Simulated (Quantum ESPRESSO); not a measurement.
# H (I4/mmm): converging a phonon run, part 3 of 8

Wanted: convergence of the phonon frequencies of H (I4/mmm).

Quantum ESPRESSO 7.5; DFT LDA, scalar-relativistic, plane waves, PseudoDojo norm-conserving pseudopotentials.

So far. Step 5 (Zone-centre response): The acoustic modes at Γ come out as far as 0.8 cm⁻¹ from zero, where they should vanish, a small numerical error; the Born charges miss their sum rule by 4.0e-5 e, which is good. Step 6 (Zone-centre analysis): The rule moves no optical mode by more than 0.1 cm⁻¹. The relaxed cell has a = 2.812, c = 3.857 Å (conventional setting).

## Step 11: Self-consistent run for the response, cutoff 48 Ry

The input, scf.in:

```
&CONTROL
  calculation = 'scf'
  prefix      = 'x'
  outdir      = './tmp'
  pseudo_dir  = './pseudo'
  tprnfor     = .true.
  tstress     = .true.
/
&SYSTEM
  ibrav       = 0
  nat         = 2
  ntyp        = 1
  ecutwfc     = 48.0
  occupations = 'fixed'
  nbnd        = 3
/
&ELECTRONS
  conv_thr         = 1.0d-12
  mixing_beta      = 0.7
  electron_maxstep = 100
/
ATOMIC_SPECIES
 H       1.0080  H.upf
CELL_PARAMETERS angstrom
    -1.405886566    1.405886566    1.928668408
     1.405886566   -1.405886566    1.928668408
     1.405886566    1.405886566   -1.928668408
ATOMIC_POSITIONS crystal
 H      0.900180838   0.900180838   0.000000000
 H      0.099819162   0.099819162   0.000000000
K_POINTS automatic
 12 12 12 0 0 0
```

Launch:

```bash
$ OMP_NUM_THREADS=1 mpirun -n 4 pw.x -nk 4 -in scf.in > scf.out
```

Output:

```text
[banners, grids, parts of the stress and lines that vanish by symmetry left out]
[banner, memory and clock lines left out]
Program PWSCF v.7.5

[...]
kinetic-energy cutoff     =      48.0000  Ry
     charge density cutoff     =     192.0000  Ry
     scf convergence threshold =      1.0E-12
[...]
Exchange-correlation= SLA  PW   NOGX NOGC
                           (   1   4   0   0   0   0   0)
[...]
16 Sym. Ops., with inversion, found
[...]
number of k points=   163
[...]
End of self-consistent calculation
[...]
highest occupied, lowest unoccupied level (ev):    -6.1083    1.0692
!    total energy              =      -2.28186109 Ry
[...]
convergence has been achieved in   7 iterations
[...]
atom    1 type  1   force =     0.00000000    0.00000000   -0.00158496
     atom    2 type  1   force =    -0.00000000   -0.00000000    0.00158496
     Total force =     0.002241     Total SCF correction =     0.000000
[...]
total   stress  (Ry/bohr**3)                   (kbar)     P=       -8.62
[...]
XML data file, charge density, pseudopotentials, collected wavefunctions
```

The job ended after 2.3 s (4 MPI ranks of Arm Neoverse N1, shared host).

## Step 12: Linear response at Γ, cutoff 48 Ry

It starts from a fresh copy of the ground state of step 11.

The input, ph.in:

```
phonons
&INPUTPH
  prefix = 'x'
  outdir = './tmp'
  fildyn = 's.dyn'
  tr2_ph = 1.0d-18
  epsil  = .true.
/
0.000000000000 0.000000000000 0.000000000000
```

Launch:

```bash
$ OMP_NUM_THREADS=1 mpirun -n 4 ph.x -nk 4 -in ph.in > ph.out
```

Output:

```text
[banners, grids, parts of the stress and lines that vanish by symmetry left out]
[banner, memory and clock lines left out]
Program PHONON v.7.5

[...]
Exchange-correlation= PW
                           (   1   4   0   0   0   0   0)
[...]
kinetic-energy cut-off    =      48.0000  Ry
     charge density cut-off    =     192.0000  Ry
     convergence threshold     =      1.0E-18
[...]
Exchange-correlation= PW
                           (   1   4   0   0   0   0   0)
[...]
q = (   0.0000000   0.0000000   0.0000000 )
     17 Sym.Ops. (with q -> -q+G )
     G cutoff =  133.2579  (   4613 G-vectors)     FFT grid: ( 24, 24, 24)
     number of k points=   163
[...]
Mode symmetry, D_4h(4/mmm) point group:
[...]
Dielectric constant
[...]
End of electric fields calculation
          Dielectric constant in cartesian axis
          (       1.879053981      -0.000000000      -0.000000000 )
[...]
atom    2  H     Mean Z*:        0.00035
      Ex  (        0.00034       -0.00000        0.00000 )
      Ey  (        0.00000        0.00034       -0.00000 )
      Ez  (        0.00000        0.00000        0.00037 )
          Effective charges Sum: Mean:        0.00070
[...]
Effective charges (d Force / dE) in cartesian axis with asr applied:
           atom    1  H     Mean Z*:       -0.00000
[...]
atom    2  H     Mean Z*:        0.00000
[...]
q = (    0.000000000   0.000000000   0.000000000 )
[...]
freq (    1) =       0.035389 [THz] =       1.180460 [cm-1]
     freq (    2) =       0.035389 [THz] =       1.180460 [cm-1]
     freq (    3) =       0.040481 [THz] =       1.350309 [cm-1]
     freq (    4) =       4.331316 [THz] =     144.477150 [cm-1]
     freq (    5) =       4.331316 [THz] =     144.477150 [cm-1]
     freq (    6) =     123.013028 [THz] =    4103.272937 [cm-1]
[...]
Mode symmetry, D_4h(4/mmm) point group:
     freq (   1-   2) =          1.2  [cm-1]   --> E_u  X_5' M_5'  I
     freq (   3-   3) =          1.4  [cm-1]   --> A_2u X_4' M_4'  I
     freq (   4-   5) =        144.5  [cm-1]   --> E_g  X_5  M_5   R
     freq (   6-   6) =       4103.3  [cm-1]   --> A_1g X_1  M_1   R
```

Run time: 12 s. Hardware: 4 MPI ranks.

## Step 13: Ground state, cutoff 59 Ry

scf.in: that of step 11 with these lines changed.

```diff
@@ -12,3 +12,3 @@
   ntyp        = 1
-  ecutwfc     = 48.0
+  ecutwfc     = 59.0
   occupations = 'fixed'
```

Launch:

```bash
$ OMP_NUM_THREADS=1 mpirun -n 4 pw.x -nk 4 -in scf.in > scf.out
```

Output:

```text
[banners, grids, parts of the stress and lines that vanish by symmetry left out]
[banner, memory and clock lines left out]
Program PWSCF v.7.5

[...]
kinetic-energy cutoff     =      59.0000  Ry
     charge density cutoff     =     236.0000  Ry
     scf convergence threshold =      1.0E-12
[...]
Exchange-correlation= SLA  PW   NOGX NOGC
                           (   1   4   0   0   0   0   0)
[...]
16 Sym. Ops., with inversion, found
[...]
number of k points=   163
[...]
End of self-consistent calculation
[...]
highest occupied, lowest unoccupied level (ev):    -6.1144    1.0685
!    total energy              =      -2.28315004 Ry
[...]
convergence has been achieved in   7 iterations
[...]
atom    1 type  1   force =     0.00000000    0.00000000   -0.00017412
     atom    2 type  1   force =    -0.00000000   -0.00000000    0.00017412
     Total force =     0.000246     Total SCF correction =     0.000000
[...]
total   stress  (Ry/bohr**3)                   (kbar)     P=       -2.92
[...]
XML data file, charge density, pseudopotentials, collected wavefunctions
```

The job ended after 2.5 s (4 MPI ranks).

## Step 14: Linear response at Γ, cutoff 59 Ry

It starts from a fresh copy of the ground state of step 13.

ph.in is that of step 12.

Launch:

```bash
$ OMP_NUM_THREADS=1 mpirun -n 4 ph.x -nk 4 -in ph.in > ph.out
```

Output:

```text
[banners, grids, parts of the stress and lines that vanish by symmetry left out]
[banner, memory and clock lines left out]
Program PHONON v.7.5

[...]
Exchange-correlation= PW
                           (   1   4   0   0   0   0   0)
[...]
kinetic-energy cut-off    =      59.0000  Ry
     charge density cut-off    =     236.0000  Ry
     convergence threshold     =      1.0E-18
[...]
Exchange-correlation= PW
                           (   1   4   0   0   0   0   0)
[...]
q = (   0.0000000   0.0000000   0.0000000 )
     17 Sym.Ops. (with q -> -q+G )
     G cutoff =  163.7961  (   6277 G-vectors)     FFT grid: ( 25, 25, 25)
     number of k points=   163
[...]
Mode symmetry, D_4h(4/mmm) point group:
[...]
Dielectric constant
[...]
End of electric fields calculation
          Dielectric constant in cartesian axis
          (       1.878013316       0.000000000       0.000000000 )
[...]
atom    2  H     Mean Z*:        0.00009
      Ex  (        0.00010       -0.00000       -0.00000 )
      Ey  (       -0.00000        0.00010       -0.00000 )
      Ez  (       -0.00000       -0.00000        0.00007 )
          Effective charges Sum: Mean:        0.00018
[...]
Effective charges (d Force / dE) in cartesian axis with asr applied:
           atom    1  H     Mean Z*:       -0.00000
[...]
atom    2  H     Mean Z*:        0.00000
[...]
q = (    0.000000000   0.000000000   0.000000000 )
[...]
freq (    1) =       0.017919 [THz] =       0.597727 [cm-1]
     freq (    2) =       0.017919 [THz] =       0.597727 [cm-1]
     freq (    3) =       0.031845 [THz] =       1.062239 [cm-1]
     freq (    4) =       6.192830 [THz] =     206.570564 [cm-1]
     freq (    5) =       6.192830 [THz] =     206.570564 [cm-1]
     freq (    6) =     122.276943 [THz] =    4078.719778 [cm-1]
[...]
Mode symmetry, D_4h(4/mmm) point group:
     freq (   1-   2) =          0.6  [cm-1]   --> E_u  X_5' M_5'  I
     freq (   3-   3) =          1.1  [cm-1]   --> A_2u X_4' M_4'  I
     freq (   4-   5) =        206.6  [cm-1]   --> E_g  X_5  M_5   R
     freq (   6-   6) =       4078.7  [cm-1]   --> A_1g X_1  M_1   R
```

The job ended after 13 s (4 MPI ranks).

The highest optical mode lies at 4078.7 cm⁻¹, -24.6 from the run before, and the lowest at 206.6 cm⁻¹.

## Step 15: Zone-centre response, cutoff 74 Ry

It starts from a fresh copy of the ground state of step 4.

ph.in is that of step 14.

Output:

```text
[banners, grids, parts of the stress and lines that vanish by symmetry left out]
[banner, memory and clock lines left out]
Program PHONON v.7.5

[...]
Exchange-correlation= PW
                           (   1   4   0   0   0   0   0)
[...]
kinetic-energy cut-off    =      74.0000  Ry
     charge density cut-off    =     296.0000  Ry
     convergence threshold     =      1.0E-18
[...]
Exchange-correlation= PW
                           (   1   4   0   0   0   0   0)
[...]
q = (   0.0000000   0.0000000   0.0000000 )
     17 Sym.Ops. (with q -> -q+G )
     G cutoff =  205.4392  (   8871 G-vectors)     FFT grid: ( 30, 30, 30)
     number of k points=   163
[...]
Mode symmetry, D_4h(4/mmm) point group:
[...]
Dielectric constant
[...]
End of electric fields calculation
          Dielectric constant in cartesian axis
          (       1.877751004       0.000000000       0.000000000 )
[...]
atom    2  H     Mean Z*:        0.00002
      Ex  (        0.00002       -0.00000       -0.00000 )
      Ey  (       -0.00000        0.00002       -0.00000 )
      Ez  (        0.00000        0.00000        0.00001 )
          Effective charges Sum: Mean:        0.00003
[...]
Effective charges (d Force / dE) in cartesian axis with asr applied:
           atom    1  H     Mean Z*:        0.00000
[...]
atom    2  H     Mean Z*:       -0.00000
[...]
q = (    0.000000000   0.000000000   0.000000000 )
[...]
freq (    1) =      -0.022659 [THz] =      -0.755837 [cm-1]
     freq (    2) =      -0.022659 [THz] =      -0.755837 [cm-1]
     freq (    3) =       0.019240 [THz] =       0.641786 [cm-1]
     freq (    4) =       6.448842 [THz] =     215.110229 [cm-1]
     freq (    5) =       6.448842 [THz] =     215.110229 [cm-1]
     freq (    6) =     122.070774 [THz] =    4071.842743 [cm-1]
[...]
Mode symmetry, D_4h(4/mmm) point group:
     freq (   1-   2) =         -0.8  [cm-1]   --> E_u  X_5' M_5'  I
     freq (   3-   3) =          0.6  [cm-1]   --> A_2u X_4' M_4'  I
     freq (   4-   5) =        215.1  [cm-1]   --> E_g  X_5  M_5   R
     freq (   6-   6) =       4071.8  [cm-1]   --> A_1g X_1  M_1   R
```

The job ended after 22 s (4 MPI ranks; 90 s of CPU time).

The highest optical mode lies at 4071.8 cm⁻¹, -6.9 from the run before, and the lowest at 215.1 cm⁻¹.

## Step 16: Self-consistent run for the response, cutoff 92 Ry

scf.in: that of step 13 with these lines changed.

```diff
@@ -12,3 +12,3 @@
   ntyp        = 1
-  ecutwfc     = 59.0
+  ecutwfc     = 92.0
   occupations = 'fixed'
```

Launch:

```bash
$ OMP_NUM_THREADS=1 mpirun -n 4 pw.x -nk 4 -in scf.in > scf.out
```

Output:

```text
[banners, grids, parts of the stress and lines that vanish by symmetry left out]
[banner, memory and clock lines left out]
Program PWSCF v.7.5

[...]
kinetic-energy cutoff     =      92.0000  Ry
     charge density cutoff     =     368.0000  Ry
     scf convergence threshold =      1.0E-12
[...]
Exchange-correlation= SLA  PW   NOGX NOGC
                           (   1   4   0   0   0   0   0)
[...]
16 Sym. Ops., with inversion, found
[...]
number of k points=   163
[...]
End of self-consistent calculation
[...]
highest occupied, lowest unoccupied level (ev):    -6.1159    1.0682
!    total energy              =      -2.28351406 Ry
[...]
convergence has been achieved in   7 iterations
[...]
atom    1 type  1   force =     0.00000000    0.00000000   -0.00000213
     atom    2 type  1   force =    -0.00000000   -0.00000000    0.00000213
     Total force =     0.000003     Total SCF correction =     0.000000
[...]
total   stress  (Ry/bohr**3)                   (kbar)     P=        0.04
[...]
XML data file, charge density, pseudopotentials, collected wavefunctions
```

Elapsed: 3.6 s, on 4 MPI ranks; 14 s of CPU time.

## Step 17: Zone-centre response, cutoff 92 Ry

It starts from a fresh copy of the ground state of step 16.

ph.in is that of step 15.

Launch:

```bash
$ OMP_NUM_THREADS=1 mpirun -n 4 ph.x -nk 4 -in ph.in > ph.out
```

Output:

```text
[banners, grids, parts of the stress and lines that vanish by symmetry left out]
[banner, memory and clock lines left out]
Program PHONON v.7.5

[...]
Exchange-correlation= PW
                           (   1   4   0   0   0   0   0)
[...]
kinetic-energy cut-off    =      92.0000  Ry
     charge density cut-off    =     368.0000  Ry
     convergence threshold     =      1.0E-18
[...]
Exchange-correlation= PW
                           (   1   4   0   0   0   0   0)
[...]
q = (   0.0000000   0.0000000   0.0000000 )
     17 Sym.Ops. (with q -> -q+G )
     G cutoff =  255.4109  (  12227 G-vectors)     FFT grid: ( 32, 32, 32)
     number of k points=   163
[...]
Mode symmetry, D_4h(4/mmm) point group:
[...]
Dielectric constant
[...]
End of electric fields calculation
          Dielectric constant in cartesian axis
          (       1.877751066      -0.000000000       0.000000000 )
[...]
atom    2  H     Mean Z*:       -0.00000
      Ex  (       -0.00000        0.00000        0.00000 )
      Ey  (        0.00000       -0.00000        0.00000 )
      Ez  (        0.00000       -0.00000       -0.00000 )
          Effective charges Sum: Mean:       -0.00000
[...]
Effective charges (d Force / dE) in cartesian axis with asr applied:
           atom    1  H     Mean Z*:       -0.00000
[...]
atom    2  H     Mean Z*:        0.00000
[...]
q = (    0.000000000   0.000000000   0.000000000 )
[...]
freq (    1) =      -0.008013 [THz] =      -0.267289 [cm-1]
     freq (    2) =      -0.008013 [THz] =      -0.267289 [cm-1]
     freq (    3) =       0.029028 [THz] =       0.968254 [cm-1]
     freq (    4) =       6.455632 [THz] =     215.336715 [cm-1]
     freq (    5) =       6.455632 [THz] =     215.336715 [cm-1]
     freq (    6) =     122.061576 [THz] =    4071.535928 [cm-1]
[...]
Mode symmetry, D_4h(4/mmm) point group:
     freq (   1-   2) =         -0.3  [cm-1]   --> E_u  X_5' M_5'  I
     freq (   3-   3) =          1.0  [cm-1]   --> A_2u X_4' M_4'  I
     freq (   4-   5) =        215.3  [cm-1]   --> E_g  X_5  M_5   R
     freq (   6-   6) =       4071.5  [cm-1]   --> A_1g X_1  M_1   R
```

The job ended after 20 s (4 MPI ranks; 79 s of CPU time).

The highest optical mode lies at 4071.5 cm⁻¹, -0.3 from the run before, and the lowest at 215.3 cm⁻¹.

## Step 18: The series together: ecutwfc

No sum rule. Series, by row:

```csv
ecutwfc (Ry),mode 1 (cm⁻¹),mode 2 (cm⁻¹),mode 3 (cm⁻¹),mode 4 (cm⁻¹),mode 5 (cm⁻¹),mode 6 (cm⁻¹),mean ε∞,pressure (GPa),CPU time (s)
26,-518.9,-518.9,0.7,0.7,0.95,4019,2.037,-4.68,30.6
37,-293.5,-293.5,1.36,1.36,1.46,4122,2.02,-2.16,52.5
48,1.18,1.18,1.35,144.5,144.5,4103,2.016,-0.86,57.3
59,0.6,0.6,1.06,206.6,206.6,4079,2.015,-0.29,62.1
74,-0.76,-0.76,0.64,215.1,215.1,4072,2.015,-0.03,104.5
92,-0.27,-0.27,0.97,215.3,215.3,4072,2.015,0,92.6
```

Shifts of the modes along the series. The frequency less that of the tightest run by ecutwfc:

```csv
ecutwfc (Ry),optical mode 1 (cm⁻¹),optical mode 3 (cm⁻¹)
26.0,-734,-53.0
37.0,-509,50.0
48.0,-70.9,31.7
59.0,-8.77,7.18
74.0,-0.23,0.3
92.0,0,0
```

The loosest runs are far off; in its optical modes the run next to the reference lies 0.30 cm⁻¹ from it.

## Step 19: Ground state, k mesh 2×2×2

scf.in: that of step 16 with these lines changed.

```diff
@@ -12,3 +12,3 @@
   ntyp        = 1
-  ecutwfc     = 92.0
+  ecutwfc     = 74.0
   occupations = 'fixed'
@@ -31,2 +31,2 @@
 K_POINTS automatic
- 12 12 12 0 0 0
+ 2 2 2 0 0 0
```

Launch:

```bash
$ OMP_NUM_THREADS=1 mpirun -n 4 pw.x -nk 4 -in scf.in > scf.out
```

Output:

```text
[banners, grids, parts of the stress and lines that vanish by symmetry left out]
[banner, memory and clock lines left out]
Program PWSCF v.7.5

[...]
kinetic-energy cutoff     =      74.0000  Ry
     charge density cutoff     =     296.0000  Ry
     scf convergence threshold =      1.0E-12
[...]
Exchange-correlation= SLA  PW   NOGX NOGC
                           (   1   4   0   0   0   0   0)
[...]
16 Sym. Ops., with inversion, found
[...]
number of k points=     4
[...]
End of self-consistent calculation
[...]
highest occupied, lowest unoccupied level (ev):    -5.8777    1.1758
!    total energy              =      -2.25881493 Ry
[...]
convergence has been achieved in   7 iterations
[...]
atom    1 type  1   force =    -0.00000000   -0.00000000    0.03239082
     atom    2 type  1   force =     0.00000000    0.00000000   -0.03239082
     Total force =     0.045808     Total SCF correction =     0.000000
[...]
total   stress  (Ry/bohr**3)                   (kbar)     P=       61.43
[...]
XML data file, charge density, pseudopotentials, collected wavefunctions
```

Wall time 0.92 s (4 MPI ranks).

## Step 20: Linear response at Γ, k mesh 2×2×2

The response is a sum over the zone, so the k mesh is scanned at a fixed cell.

It starts from a fresh copy of the ground state of step 19.

ph.in is that of step 17.

Launch:

```bash
$ OMP_NUM_THREADS=1 mpirun -n 4 ph.x -nk 4 -in ph.in > ph.out
```

Output:

```text
[banners, grids, parts of the stress and lines that vanish by symmetry left out]
[banner, memory and clock lines left out]
Program PHONON v.7.5

[...]
Exchange-correlation= PW
                           (   1   4   0   0   0   0   0)
[...]
kinetic-energy cut-off    =      74.0000  Ry
     charge density cut-off    =     296.0000  Ry
     convergence threshold     =      1.0E-18
[...]
Exchange-correlation= PW
                           (   1   4   0   0   0   0   0)
[...]
q = (   0.0000000   0.0000000   0.0000000 )
     17 Sym.Ops. (with q -> -q+G )
     G cutoff =  205.4392  (   8871 G-vectors)     FFT grid: ( 30, 30, 30)
     number of k points=     4
[...]
Mode symmetry, D_4h(4/mmm) point group:
[...]
Dielectric constant
[...]
End of electric fields calculation
          Dielectric constant in cartesian axis
          (       2.605238005      -0.000000000      -0.000000000 )
[...]
atom    2  H     Mean Z*:       -0.26205
      Ex  (       -0.23833        0.00000        0.00000 )
      Ey  (       -0.00000       -0.23833        0.00000 )
      Ez  (       -0.00000       -0.00000       -0.30950 )
          Effective charges Sum: Mean:       -0.52410
[...]
Effective charges (d Force / dE) in cartesian axis with asr applied:
           atom    1  H     Mean Z*:        0.00000
[...]
atom    2  H     Mean Z*:       -0.00000
[...]
q = (    0.000000000   0.000000000   0.000000000 )
[...]
freq (    1) =      -0.050154 [THz] =      -1.672967 [cm-1]
     freq (    2) =      -0.050154 [THz] =      -1.672967 [cm-1]
     freq (    3) =      -0.039208 [THz] =      -1.307846 [cm-1]
     freq (    4) =      25.111199 [THz] =     837.619429 [cm-1]
     freq (    5) =      25.111199 [THz] =     837.619429 [cm-1]
     freq (    6) =     124.714704 [THz] =    4160.034745 [cm-1]
[...]
Mode symmetry, D_4h(4/mmm) point group:
     freq (   1-   2) =         -1.7  [cm-1]   --> E_u  X_5' M_5'  I
     freq (   3-   3) =         -1.3  [cm-1]   --> A_2u X_4' M_4'  I
     freq (   4-   5) =        837.6  [cm-1]   --> E_g  X_5  M_5   R
     freq (   6-   6) =       4160.0  [cm-1]   --> A_1g X_1  M_1   R
```

The job ended after 2.2 s (4 MPI ranks; 8.5 s of CPU time).

## Step 21: Ground state, k mesh 3×3×3

scf.in: that of step 19 with these lines changed.

```diff
@@ -31,2 +31,2 @@
 K_POINTS automatic
- 2 2 2 0 0 0
+ 3 3 3 0 0 0
```

Launch:

```bash
$ OMP_NUM_THREADS=1 mpirun -n 4 pw.x -nk 4 -in scf.in > scf.out
```

Output:

```text
[banners, grids, parts of the stress and lines that vanish by symmetry left out]
[banner, memory and clock lines left out]
Program PWSCF v.7.5

[...]
kinetic-energy cutoff     =      74.0000  Ry
     charge density cutoff     =     296.0000  Ry
     scf convergence threshold =      1.0E-12
[...]
Exchange-correlation= SLA  PW   NOGX NOGC
                           (   1   4   0   0   0   0   0)
[...]
16 Sym. Ops., with inversion, found
[...]
number of k points=     6
[...]
End of self-consistent calculation
[...]
highest occupied, lowest unoccupied level (ev):    -6.7409    3.1172
!    total energy              =      -2.28465992 Ry
[...]
convergence has been achieved in   7 iterations
[...]
atom    1 type  1   force =    -0.00000000    0.00000000   -0.00176382
     atom    2 type  1   force =     0.00000000   -0.00000000    0.00176382
     Total force =     0.002494     Total SCF correction =     0.000000
[...]
total   stress  (Ry/bohr**3)                   (kbar)     P=       -3.24
[...]
XML data file, charge density, pseudopotentials, collected wavefunctions
```

Elapsed: 0.94 s, on 4 MPI ranks.

(Part 3 of 8 ends here.)

[Host names and launcher messages were left out of these logs when they were recorded.]

[Logs are printed without paths, hosts, clocks, repeated set-up lines and the standing remarks that a program may print on its own settings, such as how far it seeks lower states.]

[Hosts, paths, dates, database ids (printed as entryN), source tags and the programs' standing remarks are cut or masked in the printed files.]
